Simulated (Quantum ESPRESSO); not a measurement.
# The valence band of RbClO3 as photoemission sees it, part 11 of 14

Wanted: projected DOS of RbClO3, weighted into photoemission and X-ray emission spectra, at several levels of theory.

Quantum ESPRESSO 7.5; DFT, PBEsol, plane waves, ultrasoft GBRV pseudopotentials, scalar-relativistic (the session's first sound run).

So far. Step 6 (With spin–orbit coupling: self-consistent run): The run ends at a pressure of 2.12 GPa, with forces up to 1.1 eV/Å. Step 10 (A coarser DOS mesh: self-consistent run): The run ends at a pressure of 3.01 GPa, with forces up to 1.4 eV/Å.

## (12) Projected DOS and spectra

projwfc.x splits the states by atom and shell, which the spectra need, since each shell has its own cross section.

projwfc.in reads:

```
&projwfc
  prefix = 'pes'
  outdir = './tmp'
  filpdos = 'pes'
  ngauss = 0
  degauss = 0.00735
  DeltaE = 0.05
  Emin = -24.21
  Emax = 15.79
/
```

Launch:

```
OMP_NUM_THREADS=1 mpirun -n 4 projwfc.x -nk 4 -in projwfc.in > projwfc.out
```

Log:

```text
[banner, memory and clock lines left out]
Program PROJWFC v.7.5 starts

          URL

     ./tmp/pes.save/

     IMPORTANT: XC functional enforced from input :
     Exchange-correlation= PBESOL
                           (   1   4  10   8   0   0   0)
     Any further DFT definition will be discarded
     Please, verify this is what you really want

     G-vector sticks info

     Check: negative core charge=   -0.000002

     negative rho (up, down):  7.588E-02 0.000E+00

     Gaussian broadening (read from input): ngauss,degauss=   0    0.007350

     Calling projwave ....

  Problem Sizes
  natomwfc =           26
  nbnd     =           31
  nkstot   =           13
  npwx     =         2567
  nkb      =           75

     Atomic states used for projection
     (read from pseudopotential files):

     state #   1: atom   1 (Rb ), wfc  1 (l=0 m= 1)
     state #   2: atom   1 (Rb ), wfc  2 (l=1 m= 1)
     state #   3: atom   1 (Rb ), wfc  2 (l=1 m= 2)
     state #   4: atom   1 (Rb ), wfc  2 (l=1 m= 3)
     state #   5: atom   1 (Rb ), wfc  3 (l=0 m= 1)
     state #   6: atom   1 (Rb ), wfc  4 (l=2 m= 1)
     state #   7: atom   1 (Rb ), wfc  4 (l=2 m= 2)
     state #   8: atom   1 (Rb ), wfc  4 (l=2 m= 3)
     state #   9: atom   1 (Rb ), wfc  4 (l=2 m= 4)
     state #  10: atom   1 (Rb ), wfc  4 (l=2 m= 5)
     state #  11: atom   2 (Cl ), wfc  1 (l=0 m= 1)
     state #  12: atom   2 (Cl ), wfc  2 (l=1 m= 1)
     state #  13: atom   2 (Cl ), wfc  2 (l=1 m= 2)
     state #  14: atom   2 (Cl ), wfc  2 (l=1 m= 3)
     state #  15: atom   3 (O  ), wfc  1 (l=0 m= 1)
     state #  16: atom   3 (O  ), wfc  2 (l=1 m= 1)
     state #  17: atom   3 (O  ), wfc  2 (l=1 m= 2)
     state #  18: atom   3 (O  ), wfc  2 (l=1 m= 3)
     state #  19: atom   4 (O  ), wfc  1 (l=0 m= 1)
     state #  20: atom   4 (O  ), wfc  2 (l=1 m= 1)
     state #  21: atom   4 (O  ), wfc  2 (l=1 m= 2)
     state #  22: atom   4 (O  ), wfc  2 (l=1 m= 3)
     state #  23: atom   5 (O  ), wfc  1 (l=0 m= 1)
     state #  24: atom   5 (O  ), wfc  2 (l=1 m= 1)
     state #  25: atom   5 (O  ), wfc  2 (l=1 m= 2)
     state #  26: atom   5 (O  ), wfc  2 (l=1 m= 3)

 k =   0.0000000000  0.0000000000  0.0000000000
==== e(   1) =   -21.55669 eV ====
     psi = 0.343*[#  11]+0.114*[#   1]+0.111*[#   5]+0.095*[#  15]+0.095*[#  19]
          +0.095*[#  23]+0.034*[#  22]+0.026*[#  17]+0.026*[#  25]+0.025*[#  12]
          +0.009*[#  18]+0.009*[#  26]+0.004*[#  16]+0.004*[#  20]+0.004*[#  24]

    |psi|^2 = 0.994
==== e(   2) =   -21.04452 eV ====
     psi = 0.868*[#   1]+0.060*[#  11]+0.014*[#  15]+0.014*[#  19]+0.014*[#  23]
          +0.007*[#  22]+0.006*[#  17]+0.006*[#  25]+0.003*[#  12]+0.002*[#  18]
          +0.002*[#  26]
    |psi|^2 = 0.999
==== e(   3) =   -16.08639 eV ====
     psi = 0.222*[#  15]+0.222*[#  19]+0.222*[#  23]+0.120*[#  13]+0.120*[#  14]
          +0.015*[#  22]+0.011*[#  17]+0.011*[#  25]+0.006*[#   7]+0.006*[#   8]
          +0.005*[#  18]+0.005*[#  26]+0.004*[#   9]+0.004*[#  10]+0.004*[#  16]
          +0.004*[#  20]+0.004*[#  24]+0.001*[#  21]
    |psi|^2 = 0.985
==== e(   4) =   -16.08639 eV ====
     psi = 0.222*[#  15]+0.222*[#  19]+0.222*[#  23]+0.120*[#  13]+0.120*[#  14]
          +0.015*[#  22]+0.011*[#  17]+0.011*[#  25]+0.006*[#   7]+0.006*[#   8]
          +0.005*[#  18]+0.005*[#  26]+0.004*[#   9]+0.004*[#  10]+0.004*[#  16]
          +0.004*[#  20]+0.004*[#  24]+0.001*[#  21]
    |psi|^2 = 0.985
==== e(   5) =    -7.15431 eV ====
     psi = 0.271*[#  11]+0.145*[#  15]+0.145*[#  19]+0.145*[#  23]+0.070*[#  12]
          +0.042*[#  22]+0.041*[#   5]+0.031*[#  17]+0.031*[#  25]+0.018*[#  16]
          +0.018*[#  20]+0.018*[#  24]+0.010*[#  18]+0.010*[#  26]+0.002*[#   1]
          +0.001*[#   2]
    |psi|^2 = 0.998
==== e(   6) =    -5.27613 eV ====
     psi = 0.893*[#   2]+0.050*[#  12]+0.009*[#  22]+0.008*[#  16]+0.008*[#  20]
          +0.008*[#  24]+0.006*[#  17]+0.006*[#  25]+0.003*[#  11]+0.003*[#   5]
          +0.002*[#  18]+0.002*[#  26]
    |psi|^2 = 0.999
==== e(   7) =    -5.22363 eV ====
     psi = 0.478*[#   3]+0.478*[#   4]+0.008*[#  21]+0.006*[#  18]+0.006*[#  26]
          +0.003*[#  13]+0.003*[#  14]+0.002*[#  15]+0.002*[#  17]+0.002*[#  19]
          +0.002*[#  23]+0.002*[#  25]+0.002*[#  16]+0.002*[#  20]+0.002*[#  24]

    |psi|^2 = 1.000
==== e(   8) =    -5.22363 eV ====
     psi = 0.478*[#   3]+0.478*[#   4]+0.008*[#  21]+0.006*[#  18]+0.006*[#  26]
          +0.003*[#  13]+0.003*[#  14]+0.002*[#  15]+0.002*[#  17]+0.002*[#  19]
          +0.002*[#  23]+0.002*[#  25]+0.002*[#  16]+0.002*[#  20]+0.002*[#  24]

    |psi|^2 = 1.000
==== e(   9) =    -4.00073 eV ====
     psi = 0.481*[#  12]+0.103*[#   2]+0.071*[#  22]+0.053*[#   5]+0.053*[#  17]
          +0.053*[#  25]+0.031*[#  16]+0.031*[#  20]+0.031*[#  24]+0.018*[#  18]
          +0.018*[#  26]+0.014*[#  11]+0.010*[#  15]+0.010*[#  19]+0.010*[#  23]
          +0.001*[#   1]
    |psi|^2 = 0.988
==== e(  10) =    -3.74085 eV ====
     psi = 0.112*[#  13]+0.112*[#  14]+0.099*[#  22]+0.082*[#  17]+0.082*[#  25]
[...]
|psi|^2 = 0.989
==== e(  11) =    -3.74085 eV ====
     psi = 0.112*[#  13]+0.112*[#  14]+0.099*[#  22]+0.082*[#  17]+0.082*[#  25]
[...]
|psi|^2 = 0.989
==== e(  12) =     0.51510 eV ====
     psi = 0.204*[#  21]+0.154*[#  18]+0.154*[#  26]+0.104*[#  16]+0.104*[#  20]
[...]
+0.004*[#  22]+0.004*[#   3]+0.004*[#   4]
    |psi|^2 = 0.955
==== e(  13) =     0.51510 eV ====
     psi = 0.204*[#  21]+0.154*[#  18]+0.154*[#  26]+0.104*[#  16]+0.104*[#  20]
[...]
+0.004*[#  22]+0.004*[#   3]+0.004*[#   4]
    |psi|^2 = 0.955
==== e(  14) =     1.53592 eV ====
     psi = 0.141*[#  22]+0.134*[#  16]+0.134*[#  20]+0.134*[#  24]+0.116*[#  17]
[...]
+0.006*[#  14]+0.005*[#   3]+0.005*[#   4]
    |psi|^2 = 0.971
==== e(  15) =     1.53592 eV ====
     psi = 0.141*[#  22]+0.134*[#  16]+0.134*[#  20]+0.134*[#  24]+0.116*[#  17]
[...]
+0.006*[#  14]+0.005*[#   3]+0.005*[#   4]
    |psi|^2 = 0.971
==== e(  16) =     2.51325 eV ====
     psi = 0.243*[#  16]+0.243*[#  20]+0.243*[#  24]+0.076*[#   5]+0.074*[#  12]
[...]
+0.001*[#   1]
    |psi|^2 = 0.956
[...]
+0.001*[#  26]
[...]
+0.018*[#  10]+0.010*[#   7]+0.010*[#   8]
[...]
+0.018*[#  10]+0.010*[#   7]+0.010*[#   8]
[...]
+0.005*[#  18]+0.005*[#  26]+0.004*[#  21]
[...]
+0.005*[#  18]+0.005*[#  26]+0.004*[#  21]
[...]
+0.006*[#  20]+0.006*[#  24]+0.004*[#  13]+0.004*[#  14]
[...]
+0.003*[#  26]+0.001*[#   5]
[...]
+0.013*[#   5]+0.005*[#   6]+0.004*[#  18]+0.004*[#  26]
[...]
+0.001*[#  26]
[...]
+0.001*[#  26]
[...]
+0.002*[#  13]+0.002*[#  14]+0.002*[#  18]+0.002*[#  26]
[...]
+0.002*[#  13]+0.002*[#  14]+0.002*[#  18]+0.002*[#  26]
[...]
k =   0.0000000000 -0.2108158442  0.1360856323
[...]
+0.003*[#   9]+0.003*[#  10]+0.001*[#  21]
[...]
+0.001*[#  10]
[...]
+0.004*[#  21]+0.003*[#  15]+0.003*[#  19]+0.003*[#  23]
[...]
+0.001*[#   6]+0.001*[#  11]
[...]
+0.002*[#   9]+0.002*[#  10]+0.001*[#   6]
[...]
+0.003*[#  10]+0.002*[#   3]+0.002*[#   4]+0.002*[#   5]
[...]
+0.001*[#  14]
[...]
+0.005*[#  22]+0.004*[#   9]+0.004*[#  10]
[...]
+0.002*[#  19]+0.002*[#  23]+0.002*[#   9]+0.002*[#  10]
[...]
+0.003*[#   9]+0.003*[#  10]
[...]
+0.006*[#   9]+0.006*[#  10]+0.002*[#   7]+0.002*[#   8]
[...]
+0.001*[#   8]
[...]
+0.007*[#  22]+0.007*[#   1]
[...]
+0.002*[#   7]+0.002*[#   8]+0.001*[#   1]
[...]
+0.016*[#  23]+0.014*[#   9]+0.014*[#  10]
[...]
+0.001*[#   2]
[...]
+0.003*[#  16]+0.003*[#  20]+0.003*[#  24]
[...]
+0.002*[#  23]+0.001*[#  21]
[...]
+0.003*[#  26]+0.001*[#  15]+0.001*[#  19]+0.001*[#  23]
[...]
+0.002*[#  13]+0.002*[#  14]
[...]
+0.002*[#  24]
[...]
+0.002*[#  24]+0.002*[#  26]
[...]
k =  -0.0000000000  0.4216316885 -0.2721712645
[...]
+0.002*[#   8]+0.002*[#   9]+0.002*[#  10]+0.001*[#   5]
[...]
+0.003*[#   1]+0.003*[#  16]+0.003*[#  20]+0.003*[#  24]
[...]
+0.003*[#  10]
[...]
+0.001*[#   9]+0.001*[#  10]
[...]
+0.002*[#  17]+0.002*[#  25]
[...]
+0.004*[#   4]
[...]
+0.001*[#   9]+0.001*[#  10]
[...]
+0.014*[#   9]+0.014*[#  10]+0.004*[#   7]+0.004*[#   8]
[...]
+0.001*[#  13]+0.001*[#  14]
[...]
+0.003*[#   1]+0.003*[#  11]
[...]
+0.006*[#  24]+0.004*[#   1]
[...]
+0.009*[#  25]+0.008*[#  22]
[...]
+0.002*[#  17]+0.002*[#  25]+0.001*[#  18]+0.001*[#  26]
[...]
+0.001*[#  23]+0.001*[#  24]
[...]
+0.001*[#  14]
[...]
k =  -0.1825718766 -0.1054079221  0.2721712645
[...]
+0.006*[#   3]+0.006*[#   4]+0.001*[#   7]+0.001*[#   8]
[...]
+0.001*[#   2]
[...]
k =  -0.1825718766  0.5270396106 -0.1360856323
[...]
k =  -0.1825718766  0.3162237663  0.0000000000
[...]
k =   0.3651437533  0.2108158442 -0.5443425291
[...]
k =   0.0000000000  0.0000000000  0.4082568968
[...]
k =  -0.0000000000  0.6324475327  0.0000000000
[...]
+0.002*[#  25]+0.001*[#  22]
[...]
k =  -0.0000000000  0.4216316885  0.1360856323
[...]
+0.001*[#  21]
[...]
+0.001*[#  18]+0.001*[#  26]
[...]
+0.006*[#  21]+0.006*[#   7]+0.006*[#   8]+0.003*[#   6]
[...]
+0.002*[#   2]
[...]
+0.009*[#   8]+0.007*[#  11]+0.001*[#   3]+0.001*[#   4]
[...]
+0.005*[#  19]+0.005*[#  23]
[...]
+0.004*[#  20]+0.004*[#  24]
[...]
+0.002*[#  23]
[...]
+0.004*[#  10]+0.002*[#  22]+0.001*[#  17]+0.001*[#  25]
[...]
+0.001*[#  11]
[...]
k =   0.5477156299  0.3162237663 -0.4082568968
[...]
+0.008*[#   1]+0.006*[#  16]+0.006*[#  20]+0.006*[#  24]
[...]
+0.005*[#  10]+0.004*[#  11]
[...]
+0.004*[#  16]+0.004*[#  20]+0.004*[#  24]
[...]
+0.002*[#   3]+0.002*[#   4]
[...]
+0.001*[#   5]
[...]
+0.001*[#  11]+0.001*[#  16]+0.001*[#  20]+0.001*[#  24]
[...]
+0.010*[#   8]+0.007*[#  21]+0.003*[#   6]
[...]
+0.004*[#  11]+0.002*[#   6]+0.002*[#   5]
[...]
+0.006*[#  10]+0.005*[#   6]+0.002*[#  12]
[...]
+0.001*[#  13]+0.001*[#  14]
[...]
+0.002*[#  23]
[...]
+0.001*[#  22]
[...]
+0.002*[#  21]+0.001*[#   7]+0.001*[#   8]
[...]
+0.019*[#  22]+0.010*[#   7]+0.010*[#   8]
[...]
+0.008*[#   6]+0.008*[#  12]
[...]
==== e(  20) =    10.03366 eV ====
     psi = 0.179*[#   6]+0.144*[#  11]+0.103*[#  12]+0.092*[#  22]+0.070*[#  17]
[...]
+0.004*[#  20]+0.004*[#  24]+0.001*[#   2]
    |psi|^2 = 0.929
==== e(  21) =    12.14722 eV ====
     psi = 0.310*[#   6]+0.115*[#   7]+0.115*[#   8]+0.050*[#   9]+0.050*[#  10]
[...]
+0.006*[#  26]+0.003*[#  21]+0.002*[#   2]+0.001*[#   1]
    |psi|^2 = 0.886
==== e(  22) =    12.25009 eV ====
     psi = 0.183*[#   5]+0.163*[#   7]+0.163*[#   8]+0.082*[#   9]+0.082*[#  10]
[...]
|psi|^2 = 0.907
==== e(  23) =    13.11789 eV ====
     psi = 0.239*[#   6]+0.123*[#   5]+0.091*[#   9]+0.091*[#  10]+0.047*[#   7]
[...]
+0.006*[#  15]+0.006*[#  19]+0.006*[#  23]+0.004*[#  21]+0.003*[#   1]
          +0.001*[#  16]+0.001*[#  20]+0.001*[#  24]+0.001*[#   2]
    |psi|^2 = 0.840
==== e(  24) =    13.20763 eV ====
     psi = 0.265*[#   9]+0.265*[#  10]+0.125*[#   7]+0.125*[#   8]+0.028*[#  13]
          +0.028*[#  14]+0.020*[#  22]+0.016*[#  17]+0.016*[#  25]+0.007*[#  18]
          +0.007*[#  26]+0.006*[#  15]+0.006*[#  19]+0.006*[#  23]+0.004*[#  16]
          +0.004*[#  20]+0.004*[#  24]+0.002*[#   3]+0.002*[#   4]+0.002*[#  21]

    |psi|^2 = 0.937
==== e(  25) =    13.71480 eV ====
     psi = 0.100*[#   9]+0.100*[#  10]+0.097*[#   5]+0.044*[#   7]+0.044*[#   8]
          +0.028*[#   6]+0.018*[#   1]+0.007*[#  13]+0.007*[#  14]+0.006*[#  22]
          +0.005*[#  17]+0.005*[#  25]+0.003*[#  18]+0.003*[#  26]+0.002*[#  16]
          +0.002*[#  20]+0.002*[#  24]+0.002*[#  21]
    |psi|^2 = 0.481
==== e(  26) =    14.46504 eV ====
     psi = 0.008*[#   9]+0.008*[#  10]+0.005*[#   7]+0.005*[#   8]+0.002*[#  13]
          +0.002*[#  14]
    |psi|^2 = 0.034
==== e(  27) =    14.81161 eV ====
     psi = 0.293*[#   5]+0.024*[#   7]+0.024*[#   8]+0.023*[#   1]+0.023*[#   9]
          +0.023*[#  10]+0.022*[#  12]+0.014*[#   6]+0.011*[#  22]+0.008*[#  17]
          +0.008*[#  25]+0.007*[#  11]+0.003*[#  18]+0.003*[#  26]+0.001*[#  15]
          +0.001*[#  19]+0.001*[#  23]+0.001*[#  13]+0.001*[#  14]
    |psi|^2 = 0.493
==== e(  28) =    15.0791
```

Wall time 1.6 s (4 MPI ranks of AMD EPYC 9R14 (Zen 4), shared host).

Numbers from this step:

```yaml
gap_from_the_dos_mesh: 5.37 eV
share_of_occupied_states_in_no_projected_shell: 0.0131 of the occupied states in the window
```

(Continued in part 12 of 14.)

[Logs are printed without paths, hosts, clocks, repeated set-up lines and the standing remarks that a program may print on its own settings, such as how far it seeks lower states.]

[Hosts, paths, dates, database ids (printed as entryN), source tags and the programs' standing remarks are cut or masked in the printed files.]

[Maps of the electrostatic potential energy from the unnamed code leave out the sawtooth potential of an applied field or a dipole correction, so their vacuum need not be flat; work functions include it.]

[Peak lists hold at most the 14 tallest peaks of each spectrum; further lines can be left out.]
